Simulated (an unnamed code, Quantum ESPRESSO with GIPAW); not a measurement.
# 43Ca and 19F NMR of CaZnF4, calculated, part 2 of 2

The task is to compute NMR shifts of CaZnF4 site by site and to simulate its spectra.

Quantum ESPRESSO with GIPAW; PBEsol.

So far. Step 3 (Magnetic response): An axis of order three or more runs through Zn and Ca, so two principal values coincide and the skew is ±1. In this run the largest span is that of Zn (site symmetry -4), with principal values 1692, 1772 and 1772 ppm.

### Step 4. Electric field gradients

Level of this step: DFT, PBEsol, plane-wave PAW, default files, scalar-relativistic, field gradients (unnamed code).

43Ca and 67Zn have a quadrupole moment, which couples to the field gradient and broadens the lines. The gradient is a property of the ground-state density and needs no response; it is taken from a second code that counts the whole PAW charge. C_Q = eQV_zz/h, with Q = -0.0408 barn for 43Ca, 0.122 barn for 67Zn.

This step: DFT, PBEsol, plane-wave PAW, default files (PAW set soft_2), scalar-relativistic, field gradients (unnamed code), on the same atoms.

input.yaml reads:

```yaml
crystal:
  lattice:
    - [-2.6615, 2.6615, 5.506]
    - [2.6615, -2.6615, 5.506]
    - [2.6615, 2.6615, -5.506]
  atoms:
    - { symbol: Zn, position: [0.75, 0.25, 0.5] }
    - { symbol: Zn, position: [0.0, 0.0, 0.0] }
    - { symbol: Ca, position: [0.25, 0.75, 0.5] }
    - { symbol: Ca, position: [0.5, 0.5, 0.0] }
    - { symbol: F, position: [0.1779514792, 0.7396036407, 0.0905008965] }
    - { symbol: F, position: [0.8374505827, 0.4279514792, 0.9383478385] }
    - { symbol: F, position: [0.6491027442, 0.0874505827, 0.9094991035] }
    - { symbol: F, position: [0.4896036407, 0.8991027442, 0.0616521615] }
    - { symbol: F, position: [0.5720485208, 0.5103963593, 0.4094991035] }
    - { symbol: F, position: [0.9125494173, 0.8220485208, 0.5616521615] }
    - { symbol: F, position: [0.1008972558, 0.1625494173, 0.5905008965] }
    - { symbol: F, position: [0.2603963593, 0.3508972558, 0.4383478385] }
kpoints:
  mp_grid: { grid: [5, 5, 5] }
scf:
  occupations: { method: fixed }
hamiltonian:
  xc: pbesol
  pseudopotentials: { kind: paw, frozen_core: stored }
output:
  forces: false
  stress: false
  efg: { quadrupole_moments_barn: { Zn: 0.122, Ca: -0.0408 } }
  write_density: true
  write_potential: true
  elf: true
  volumetric_format: npy
```

Launch:

```
$ dft run input.yaml --threads 4 --pin off --max-ram 8192MiB --backend cpu --events-out ev --progress --plain --runs-dir out
```

Log:

```text
[... set-up, SCF cycles and energies left out ...]
--- PAW observables at the nuclei: V_zz in 10²¹ V/m², potentials from the cell's mean, atoms counted from 1 ---
  atom   1  Zn V_zz =    +3.699873   η = 0.0000   by run symmetry: allowed   C_q = +10.9144 MHz
  atom   2  Zn V_zz =    +3.699873   η = 0.0000   by run symmetry: allowed   C_q = +10.9144 MHz
  atom   3  Ca V_zz =    -0.515268   η = 0.0000   by run symmetry: allowed   C_q = +0.5083 MHz
  atom   4  Ca V_zz =    -0.515268   η = 0.0000   by run symmetry: allowed   C_q = +0.5083 MHz
  atom   5  F  V_zz =    +7.476306   η = 0.3085   by run symmetry: allowed
  atom   6  F  V_zz =    +7.476306   η = 0.3085   by run symmetry: allowed
  atom   7  F  V_zz =    +7.476306   η = 0.3085   by run symmetry: allowed
  atom   8  F  V_zz =    +7.476306   η = 0.3085   by run symmetry: allowed
  atom   9  F  V_zz =    +7.476306   η = 0.3085   by run symmetry: allowed
  atom  10  F  V_zz =    +7.476306   η = 0.3085   by run symmetry: allowed
  atom  11  F  V_zz =    +7.476306   η = 0.3085   by run symmetry: allowed
  atom  12  F  V_zz =    +7.476306   η = 0.3085   by run symmetry: allowed
--- Band table (eV; the first three rows and the last of 21) ---
  k-point 0: bands = ["-33.2236", "-33.1988", "-17.5920", "-17.5120", "-17.3156", "-17.3156", "-17.2680", "-17.2680", "-17.0754", "-16.9822", "-14.2729", "-14.1674", "-14.1674", "-14.1196", "-14.1196", "-13.9872", "-1.0416", "-0.9580", "-0.9580", "-0.9422", "-0.8960", "-0.7303", "-0.4376", "-0.4309", "-0.4309", "-0.3943", "-0.2513", "-0.0232", "0.3213", "0.4722", "0.4722", "1.0925", "1.1766", "1.1766", "1.1948", "1.3912", "1.3912", "1.5039", "1.8528", "2.0257", "2.0762", "2.1382", "2.1382", "2.2071", "2.2071", "2.4134", "2.5663", "2.5663", "2.7683", "2.8962", "7.9635", "11.4920", "11.5761", "11.6399", "11.8912", "12.5062", "12.6148", "12.6148", "12.7013", "12.7508", "12.8167", "12.8167"]
  k-point 1: bands = ["-33.2212", "-33.2012", "-17.6021", "-17.5046", "-17.3260", "-17.2795", "-17.2727", "-17.2445", "-17.1230", "-16.9774", "-14.2953", "-14.1642", "-14.1618", "-14.1326", "-14.1125", "-13.9744", "-1.1143", "-0.9979", "-0.9127", "-0.8617", "-0.7442", "-0.7014", "-0.5552", "-0.4303", "-0.3904", "-0.2746", "-0.2092", "-0.0702", "0.3315", "0.4029", "0.5218", "0.9682", "0.9946", "1.1949", "1.3081", "1.4063", "1.5383", "1.7497", "1.7972", "1.8946", "2.0363", "2.0593", "2.1256", "2.2167", "2.2447", "2.3793", "2.3880", "2.4989", "2.7656", "2.8245", "8.6328", "10.9939", "11.5793", "11.6929", "11.8358", "12.2357", "12.4910", "12.5718", "12.6489", "12.9685", "13.0783", "13.4122"]
  k-point 2: bands = ["-33.2149", "-33.2072", "-17.5216", "-17.4820", "-17.4220", "-17.3502", "-17.2029", "-17.2015", "-17.1384", "-17.0218", "-14.2897", "-14.2385", "-14.1516", "-14.1470", "-14.0326", "-13.9814", "-0.9892", "-0.9420", "-0.8805", "-0.8274", "-0.7169", "-0.6525", "-0.6261", "-0.4508", "-0.2767", "-0.1998", "-0.1922", "-0.1254", "0.2867", "0.3424", "0.5206", "0.8048", "1.0074", "1.1339", "1.4543", "1.5117", "1.5784", "1.6580", "1.7232", "1.9579", "1.9634", "2.0642", "2.1499", "2.1702", "2.2312", "2.3211", "2.3506", "2.4335", "2.7078", "2.7140", "9.7880", "10.3899", "11.7137", "11.8106", "11.8968", "12.0656", "12.6032", "12.6431", "12.8229", "12.9930", "13.2580", "13.3271"]
  k-point 20: bands = ["-33.2124", "-33.2100", "-17.6112", "-17.5554", "-17.4700", "-17.4686", "-17.0827", "-17.0518", "-17.0263", "-17.0049", "-14.3245", "-14.3108", "-14.1445", "-14.1304", "-13.9988", "-13.9953", "-1.1181", "-1.0625", "-0.9700", "-0.9182", "-0.7330", "-0.7125", "-0.5492", "-0.5337", "-0.3692", "-0.2855", "0.0532", "0.1179", "0.2747", "0.3572", "0.6770", "0.7568", "0.9295", "0.9631", "1.5435", "1.5592", "1.6197", "1.6698", "1.7431", "1.7828", "1.9627", "1.9969", "2.1676", "2.1711", "2.3840", "2.4054", "2.4835", "2.5080", "2.7390", "2.7587", "9.6907", "9.7236", "11.5828", "11.5940", "12.1728", "12.2222", "12.5112", "12.5381", "12.8694", "13.0021", "13.0699", "13.2374"]

[the lines on potentials at the nuclei are left out]
```

It took 5.3 s on 4 threads of Arm Neoverse V1, shared host; peak memory 0.63 GiB; 16 s of CPU time.

Among nuclei of half-integer spin the second-order effect is largest for 67Zn on Zn (spin 5/2, C_Q 10.91 MHz): at 9.4 T it moves the centre of gravity of the MAS line by -1135 ppm from δ_iso, and by a quarter of that at twice the field, by δ_Q = −(3/40)(C_Q/ν0)²(1 + η²/3)[I(I+1) − 3/4]/[I²(2I−1)²] × 10⁶ ppm with ν0 = 25.1 MHz.

### Step 5. Sites, surroundings and shifts

A shielding is counted from the bare nucleus and a shift from a reference compound, with the opposite sign. A fitted line does better than one reference, as its slope takes up part of the functional's error.

Reference lines, from the same functional and files: 43Ca: δ = (1116 − σ) / 1.218, zero at aqueous Ca2+, fitted to 5 measured values, from CaCl2, CaCrO4, Ca(OH)2, CaSO4·2H2O and CaO, with a scatter of 6.0 ppm r.m.s., with σ taken with the shape term of a sphere (8.3 ppm here). Kinds of site that fitted badly were split off after the misses were seen, so the scatter is that of the points kept.

Covalently bonded atoms count as neighbours within 1.18 times the sum of their radii. Otherwise a cation's neighbours lie within 1.2 times its shortest bond (1.3 for large cations, each anion's radius taken off where they differ), and an anion's are the cations that count it.

```tsv
site	atom no.	atoms in cell	surroundings	bonds (Å)	δ_iso (ppm)	C_Q (MHz)	η_Q
Zn	1	2	ZnF4	1.935	-	10.91	0.00
Ca	3	2	CaF8	2.34 to 2.38	-21	0.51	0.00
F	5	8	bound to ZnCa2	1.94 to 2.38	-	-	-
```

Simulated spectrum: 43Ca static powder, 7.05 T (20.2 MHz), central transition to second order, lines broadened by 3 ppm; rigid lattice, with dipolar and J couplings and satellite transitions left out.

```json
{"δ (ppm)": "-5.3", "intensity": "0.00"}
{"δ (ppm)": "-6.3", "intensity": "0.00"}
{"δ (ppm)": "-7.3", "intensity": "0.00"}
{"δ (ppm)": "-8.4", "intensity": "0.01"}
{"δ (ppm)": "-9.3", "intensity": "0.01"}
{"δ (ppm)": "-10.4", "intensity": "0.01"}
{"δ (ppm)": "-11.4", "intensity": "0.01"}
{"δ (ppm)": "-12.4", "intensity": "0.02"}
{"δ (ppm)": "-13.4", "intensity": "0.02"}
{"δ (ppm)": "-14.4", "intensity": "0.04"}
{"δ (ppm)": "-15.4", "intensity": "0.11"}
{"δ (ppm)": "-16.4", "intensity": "0.29"}
{"δ (ppm)": "-17.5", "intensity": "0.57"}
{"δ (ppm)": "-18.5", "intensity": "0.72"}
{"δ (ppm)": "-18.8", "intensity": "0.72"}
{"δ (ppm)": "-19.5", "intensity": "0.69"}
{"δ (ppm)": "-20.5", "intensity": "0.64"}
{"δ (ppm)": "-21.6", "intensity": "0.66"}
{"δ (ppm)": "-22.5", "intensity": "0.71"}
{"δ (ppm)": "-23.6", "intensity": "0.81"}
{"δ (ppm)": "-24.6", "intensity": "0.95"}
{"δ (ppm)": "-25.3", "intensity": "1.00"}
{"δ (ppm)": "-25.5", "intensity": "0.99"}
{"δ (ppm)": "-26.6", "intensity": "0.76"}
{"δ (ppm)": "-27.6", "intensity": "0.37"}
{"δ (ppm)": "-28.7", "intensity": "0.13"}
{"δ (ppm)": "-29.6", "intensity": "0.05"}
{"δ (ppm)": "-30.7", "intensity": "0.03"}
{"δ (ppm)": "-31.7", "intensity": "0.02"}
{"δ (ppm)": "-32.7", "intensity": "0.02"}
{"δ (ppm)": "-33.7", "intensity": "0.01"}
{"δ (ppm)": "-34.7", "intensity": "0.01"}
{"δ (ppm)": "-35.7", "intensity": "0.01"}
{"δ (ppm)": "-36.7", "intensity": "0.01"}
{"δ (ppm)": "-37.8", "intensity": "0.00"}
{"δ (ppm)": "-38.7", "intensity": "0.00"}
```

Most prominent maxima (ppm: height): -25.3: 1.00.

### Step 6. Other settings and structures

Each row names what was changed: GIPAW's default projectors test the reconstruction.

Changes of σ_iso (ppm) against the run above (PBEsol, cutoffs 55 and 330 Ry, mesh 4×4×4).

```tsv
run	f-sum miss	Zn	Ca	F
GIPAW's own projectors	0.019	+10.5	+2.8	-0.4
```

### Step 7. Outcome

```yaml
43ca_shift: -21 ppm
43ca_size_of_c_q: 0.51 MHz
19f_shielding_without_shape_term: 284.4 ppm
67zn_shielding_without_shape_term: 1745 ppm
67zn_size_of_c_q: 10.91 MHz
```

**Reading.** 43Ca has one site (CaF8), with isotropic shift -21 ppm and C_Q 0.51 MHz. A finer mesh and a higher cutoff were not carried through on these files. Semilocal functionals place the empty 3d states of Ca too low, which is known to deshield neighbouring F too much. This build of gipaw.x prints that it is not audited and that its numbers are no references by themselves. It also reports spline_ps as false although the input sets it; why was not traced. The field gradients use PAW files made for PBE.

[Banner, clock, file and message-heading lines were taken out of the pw.x and gipaw.x logs.]

[Logs are printed without paths, hosts, clocks, repeated set-up lines and the standing remarks that a program may print on its own settings, such as how far it seeks lower states.]

[Hosts, paths, dates, database ids (printed as entryN), source tags and the programs' standing remarks are cut or masked in the printed files.]

[Where no reference line passes its bar on scatter, no shift is given, so a measured shift of this compound may stand uncompared.]

[This study's Quantum ESPRESSO runs used a patched development version (8.0dev).]
